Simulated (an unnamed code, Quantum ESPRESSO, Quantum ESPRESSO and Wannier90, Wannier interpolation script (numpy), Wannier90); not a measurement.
# ZrTi: intrinsic spin Hall effect

How well does ZrTi turn a charge current into a spin current?

Main program and level: Quantum ESPRESSO and Wannier90; PBE, plane waves, spinors with spin–orbit coupling; Wannier interpolation.

Report form: the programs' logs are mostly left out.

## Step 1: Set-up

It takes space group P4/mmm (No. 123, tetragonal). The conventional cell has a = 3.112 Å, b = 3.112 Å, c = 4.198 Å, α = 90.00°, β = 90.00°, γ = 90.00°. Nearest to Zr lie 8 Ti at 3.04 Å and 4 Zr at 3.11 Å. Nearest to Ti lie 8 Zr at 3.04 Å and 4 Ti at 3.11 Å. Farther neighbours are not listed.

The cell is taken from the Materials Project. The cell comes from a database of computed structures and need not be a phase that has been made.

## Step 2: SCF on spinors

A spin Hall current needs spin–orbit coupling here, so the states are spinors from the start. The run fixes the density and the energy scale for the windows of the Wannier step.

scf.in

```
&control
  calculation = 'scf', prefix = 'w', outdir = './tmp', pseudo_dir = './pseudo'
/
&system
  ibrav = 0, nat = 2, ntyp = 2
  ecutwfc = 57
  occupations = 'smearing', smearing = 'fd', degauss = 0.003675
  nbnd = 55
  noncolin = .true., lspinorb = .true.
/
&electrons
  conv_thr = 1e-09, mixing_beta = 0.4, mixing_mode = 'plain', electron_maxstep = 100
/
CELL_PARAMETERS angstrom
 3.11193500 0.00000000 0.00000000
 0.00000000 3.11193500 0.00000000
 0.00000000 0.00000000 4.19776500
ATOMIC_SPECIES
 Zr 1.0 Zr.upf
 Ti 1.0 Ti.upf
ATOMIC_POSITIONS crystal
 Zr 0.50000000 0.50000000 0.50000000
 Ti 0.00000000 0.00000000 0.00000000
K_POINTS automatic
 9 9 6 0 0 0
```

Command:

```
$ OMP_NUM_THREADS=1 mpirun -n 2 pw.x -nk 2 -in scf.in > scf.out
```

Elapsed: 74 s, on 2 MPI ranks of Arm Neoverse V2, shared host.

This step gave:

- Fermi energy: 13.71 eV

The run, held to time reversal, converged; its Fermi energy lies at 13.71 eV on this program's zero.

## Step 3: States along a path

A path that lies mostly off the mesh serves as the test of the interpolation.

bands.in

```
&control
  calculation = 'bands', prefix = 'w', outdir = './tmp', pseudo_dir = './pseudo', verbosity = 'low'
/
&system
  ibrav = 0, nat = 2, ntyp = 2
  ecutwfc = 57
  occupations = 'smearing', smearing = 'fd', degauss = 0.003675
  nbnd = 55
  noncolin = .true., lspinorb = .true.
/
&electrons
  conv_thr = 1e-09, mixing_beta = 0.4, mixing_mode = 'plain', electron_maxstep = 100, diago_full_acc = .true.
/
CELL_PARAMETERS angstrom
 3.11193500 0.00000000 0.00000000
 0.00000000 3.11193500 0.00000000
 0.00000000 0.00000000 4.19776500
ATOMIC_SPECIES
 Zr 1.0 Zr.upf
 Ti 1.0 Ti.upf
ATOMIC_POSITIONS crystal
 Zr 0.50000000 0.50000000 0.50000000
 Ti 0.00000000 0.00000000 0.00000000
K_POINTS crystal_b
6
 0.00000000 0.00000000 0.00000000 10
 0.00000000 0.50000000 0.00000000 10
 0.50000000 0.50000000 0.00000000 10
 0.00000000 0.00000000 0.00000000 10
 0.00000000 0.00000000 0.50000000 10
 0.00000000 0.50000000 0.50000000 10
```

Command:

```
$ OMP_NUM_THREADS=1 mpirun -n 2 pw.x -nk 2 -in bands.in > bands.out
```

It took 48 s on 2 MPI ranks.

## Step 4: Non-self-consistent run

This interface needs every point of a uniform mesh, without symmetry, and many empty states for the outer window.

nscf.in

```
&control
  calculation = 'nscf', prefix = 'w', outdir = './tmp', pseudo_dir = './pseudo', verbosity = 'low'
/
&system
  ibrav = 0, nat = 2, ntyp = 2
  ecutwfc = 57
  occupations = 'smearing', smearing = 'fd', degauss = 0.003675
  nbnd = 90
  noncolin = .true., lspinorb = .true.
  nosym = .true., noinv = .true.
/
&electrons
  conv_thr = 1e-09, mixing_beta = 0.4, mixing_mode = 'plain', electron_maxstep = 100, diago_full_acc = .true.
/
CELL_PARAMETERS angstrom
 3.11193500 0.00000000 0.00000000
 0.00000000 3.11193500 0.00000000
 0.00000000 0.00000000 4.19776500
ATOMIC_SPECIES
 Zr 1.0 Zr.upf
 Ti 1.0 Ti.upf
ATOMIC_POSITIONS crystal
 Zr 0.50000000 0.50000000 0.50000000
 Ti 0.00000000 0.00000000 0.00000000
K_POINTS crystal
75
 0.0000000000 0.0000000000 0.0000000000 0.01333333
 0.0000000000 0.0000000000 0.3333333333 0.01333333
 0.0000000000 0.0000000000 0.6666666667 0.01333333
 ... (the rest of the uniform mesh)
```

Command:

```
$ OMP_NUM_THREADS=1 mpirun -n 2 pw.x -nk 2 -in nscf.in > nscf.out
```

Run time: 2.5 min. Hardware: 2 MPI ranks; 5 min of CPU time.

## Step 5: Overlaps, projections and spin matrices

Overlaps between neighbouring points give spreads and the position operator; the spin matrices serve the spin current.

pw2wan.in

```
&inputpp
  outdir = './tmp', prefix = 'w', seedname = 'w'
  write_mmn = .true., write_amn = .true., write_spn = .true., spn_formatted = .true.
/
```

Command:

```
$ OMP_NUM_THREADS=1 mpirun -n 2 pw2wannier90.x -in pw2wan.in > pw2wannier90.out
```

The job ended after 35 s (2 MPI ranks; 69 s of CPU time).

## Step 6: Subspace and localisation

Wannier90 first disentangles the subspace, then fixes the gauge.

w.win

```
num_wann = 36
num_bands = 74
exclude_bands = 1-16
dis_win_max = 48.58
dis_froz_max = 16.71
dis_num_iter = 200
dis_conv_tol = 1e-7
dis_mix_ratio = 0.8
num_iter = 200
conv_tol = 1e-6
conv_window = 4
num_print_cycles = 50
guiding_centres = true
spinors = true
spn_formatted = true
write_u_matrices = true
begin projections
f=0.500000,0.500000,0.500000:s;p;d
f=0.000000,0.000000,0.000000:s;p;d
end projections
begin unit_cell_cart
ang
 3.11193500 0.00000000 0.00000000
 0.00000000 3.11193500 0.00000000
 0.00000000 0.00000000 4.19776500
end unit_cell_cart
begin atoms_frac
Zr 0.50000000 0.50000000 0.50000000
Ti 0.00000000 0.00000000 0.00000000
end atoms_frac
mp_grid = 5 5 3
begin kpoints
 0.0000000000 0.0000000000 0.0000000000
 0.0000000000 0.0000000000 0.3333333333
 0.0000000000 0.0000000000 0.6666666667
 ... (the rest of the uniform mesh)
end kpoints
```

Command:

```
$ OMP_NUM_THREADS=1 mpirun -n 2 wannier90.x w > wannier90.out
```

This step gave:

| Property | Result |
| --- | --- |
| gauge-invariant spread | 36.07 Å² |
| diagonal spread | 0.007587 Å² |
| off-diagonal spread | 7.939 Å² |
| total spread | 44.02 Å² |

## Step 7: Check of the interpolation

Before any sum the model is held against the path.

w.win

```
(the same file with)
geninterp = true
```

Command:

```
$ OMP_NUM_THREADS=1 postw90.x w > geninterp.out
```

Wannier model against the run's bands. Electronic bands along the path, in eV, zero at the Fermi level; # counts the bands kept:

```tsv
point	#5	#6	#7	#8	#9	#10	#11	#12
Γ	-2.06	-2.06	0.70	0.70	0.73	0.73	1.15	1.15
halfway	-1.40	-1.40	0.09	0.09	1.02	1.02	1.15	1.15
X	-0.45	-0.45	-0.17	-0.17	-0.09	-0.09	-0.01	-0.01
halfway	-1.33	-1.33	-1.07	-1.07	0.28	0.28	0.62	0.62
M	-1.88	-1.88	-1.87	-1.86	2.54	2.54	2.66	2.66
halfway	-0.75	-0.75	-0.52	-0.52	-0.24	-0.23	0.98	0.98
Γ	-2.06	-2.06	0.70	0.70	0.73	0.73	1.15	1.15
halfway	-1.71	-1.71	0.53	0.53	1.01	1.01	1.04	1.04
Z	-0.93	-0.93	-0.52	-0.51	1.17	1.17	1.51	1.51
halfway	-0.46	-0.46	-0.21	-0.20	0.71	0.72	0.98	0.98
R	0.44	0.44	0.51	0.51	0.74	0.75	0.77	0.77
```

The same for DFT:

```tsv
point	#5	#6	#7	#8	#9	#10	#11	#12
Γ	-2.06	-2.06	0.70	0.70	0.73	0.73	1.15	1.15
X	-0.48	-0.48	-0.17	-0.17	-0.09	-0.09	-0.01	-0.01
M	-1.88	-1.88	-1.87	-1.87	2.52	2.52	2.64	2.64
Γ	-2.06	-2.06	0.70	0.70	0.73	0.73	1.15	1.15
Z	-0.92	-0.92	-0.51	-0.51	1.09	1.09	1.53	1.53
R	0.46	0.46	0.51	0.51	0.65	0.65	0.80	0.80
```

Numbers from this step:

```
miss along the path near the Fermi energy, r.m.s.  : 0.0205 eV
miss along the path near the Fermi energy, largest : 0.0934 eV
```

## Step 8: Interpolation on dense meshes

The spin Berry curvature peaks sharply where spin–orbit coupling splits states near the Fermi energy, so the sum is repeated on finer meshes, and a temperature smooths the occupation step.

A script takes Wannier90's subspace and gauge as they are, with no iterations of its own, and reads the exact spin matrices. Pairs of states closer than 0.02 eV are damped in the spin and orbital sums (the key broadening serves the optics alone). Meshes are rounded to multiples of the Wannier mesh, and the results are averaged over the point group, which imposes its zeros and equalities. The key l_leaves_out drops the listed p shells from the orbital operator. 

berry.in

```
seed = w
model = wannier90
reduce_mesh = true
fermi_energy = 13.70812
temperature = 100
threads = 2
electrons = 8
meshes = 25 25 15  50 50 30  70 70 42
outer_window = 7.73 48.58
frozen_window = 7.73 16.71
l_leaves_out = 2 5  # p shells of the metals
broadening = 0.05
```

Command:

```
$ python berry.py berry.in
```

Run time: 1.9 min. Hardware: 2 threads; peak memory 2.1 GiB.

The model follows the run's bands within 1.5 eV of the Fermi energy to 20 meV r.m.s. and 93 meV at worst, inside the 50 and 400 meV that were set as limits.

On the meshes from coarse to fine the spin Hall component z:xy at 100 K reads -117, -35 and -54 (hbar/e) S/cm. The last step changes it by about 35 %, so the sum is not converged.

T = 100 K, mesh [70, 70, 42]. Spin Hall conductivity against shift of the Fermi energy, zero at the neutral filling; values in (hbar/e) S/cm:

```tsv
shift of the Fermi energy (eV)	z:xy	x:yz	y:zx
-1.50	86.8	-106	-85.5
-1.40	106	19	45.7
-1.30	270	108	171
-1.20	739	198	250
-1.10	104	70.7	99.8
-1.00	47.3	59.8	84.4
-0.90	46.9	80.7	119
-0.80	82.1	103	147
-0.65	99.8	230	226
-0.55	-39.2	-237	-215
-0.45	-192	37.3	72.9
-0.35	-95.7	175	206
-0.25	6.2	95.6	108
-0.15	1.3	118	116
-0.05	-49	140	138
0.00	-53.7	133	131
0.05	-43.6	77	70
0.15	-35.1	55.5	39
0.25	-18.1	110	31.7
0.35	64.4	27	-27.4
0.45	-25.7	-48.2	-80
0.55	-162	-262	-288
0.65	-326	-264	-256
0.80	-401	-222	-236
0.90	-397	-370	-411
1.00	-495	-244	-278
1.10	-493	-313	-346
1.20	-460	-325	-339
1.30	-236	-380	-408
1.40	-9.2	-297	-331
1.50	-126	-234	-239
```

Lorentzian half width 0.05 eV; sound only where both levels lie in the frozen window. Table of interband conductivity by photon energy:

```tsv
photon energy (eV)	Re xx = Re yy (S/cm)	Re zz (S/cm)
0.000	1325	944
0.200	2781	1568
0.400	2615	3058
0.600	2666	4583
0.800	4069	3773
1.000	4987	4038
1.200	5142	4719
1.400	5442	5647
1.600	5542	6555
1.800	5505	5833
2.000	5411	5977
2.200	5146	6145
2.400	5382	6357
2.600	5397	6413
2.800	5343	7509
3.000	6275	9531
3.200	7079	8141
3.400	7862	7087
3.600	8036	6901
3.800	7341	6106
4.000	6312	5357
4.200	6167	4985
4.400	5675	4737
4.600	4987	4650
4.800	4340	4204
5.000	3979	4508
5.200	3639	4259
5.400	3288	3724
5.600	2942	3255
5.800	2646	2847
6.000	2551	2571
```

## Step 9: Spin Hall conductivity by postw90

postw90 gives one component by its own formula, as a check of size and sign.

w.win

```
(the same file with)
berry = true
berry_task = shc
shc_method = qiao
berry_kmesh = 15 15 9
shc_alpha = 1
shc_beta = 2
shc_gamma = 3
kubo_adpt_smr = false
kubo_smr_fixed_en_width = 0.1
fermi_energy_min = 12.7081
fermi_energy_max = 14.7081
fermi_energy_step = 0.1
```

Command:

```
$ OMP_NUM_THREADS=1 mpirun -n 2 postw90.x w > shc.out
```

T = 0 K, mesh [15, 15, 9]. Spin Hall conductivity, z:xy against shift of the Fermi energy, zero at the Fermi energy typed for the model:

```tsv
shift of the Fermi energy (eV)	spin Hall conductivity, z:xy ((hbar/e) S/cm)
-1.000	49.1
-0.900	29.4
-0.800	19.9
-0.700	4.8
-0.600	18.4
-0.500	-13.9
-0.400	-34.8
-0.300	-3.2
-0.200	39.4
-0.100	27.8
0.000	-36.6
0.100	-29.2
0.200	15.2
0.300	-0.4
0.400	-21.3
0.500	-57.9
0.600	-147
0.700	-202
0.800	-323
0.900	-278
1.000	-266
```

The scan is centred on the Fermi energy typed for the model. At zero temperature and on this coarse mesh it is a rough check: at zero shift it gives -36.6, and the dense sum at 100 K gave -53.7 for this component. The two also damp close pairs of states differently (0.1 and 0.02 eV), which matters where spin–orbit splittings are that small.

## Step 10: Outcome

```json
{"spin Hall conductivity z:xy (spin:current,field) at 100 K": "-54 (hbar/e) S/cm", "orbital Hall conductivity z:xy at 100 K, atom-centred L of d and f shells and p of p-block atoms": "3361 (hbar/e) S/cm", "Wannier functions": "36, miss along the path 20 meV r.m.s. near the Fermi energy"}
```

**Reading.** The spin Hall conductivity z:xy is -54 (hbar/e) S/cm (in doubt, see below). The largest component of the tensor is another one, x:yz with 133 on the last mesh and 122 on the one before. In doubt: the spin Hall value (not converged in the mesh; on the coarsest mesh the averaging over the point group removed a part that isn't small against it). Only the intrinsic part is computed; wherever there are carriers, scattering adds side-jump and skew parts of either sign. The cell comes from a database of computed structures and need not be a phase that has been made.

[Logs and program files are shortened in this print: banners, set-up blocks, solver, clock and traceback lines can be left out without a mark of their own.]

[Logs are printed without paths, hosts, clocks, repeated set-up lines and the standing remarks that a program may print on its own settings, such as how far it seeks lower states.]

[Hosts, paths, dates, database ids (printed as entryN), source tags and the programs' standing remarks are cut or masked in the printed files.]

[Where a cell is said to come from a database of computed structures, the database is the Materials Project.]

[Lattice constants of own cells that a recipe calls measured were typed without a cited source.]

[This study's Quantum ESPRESSO runs used version 7.5.]
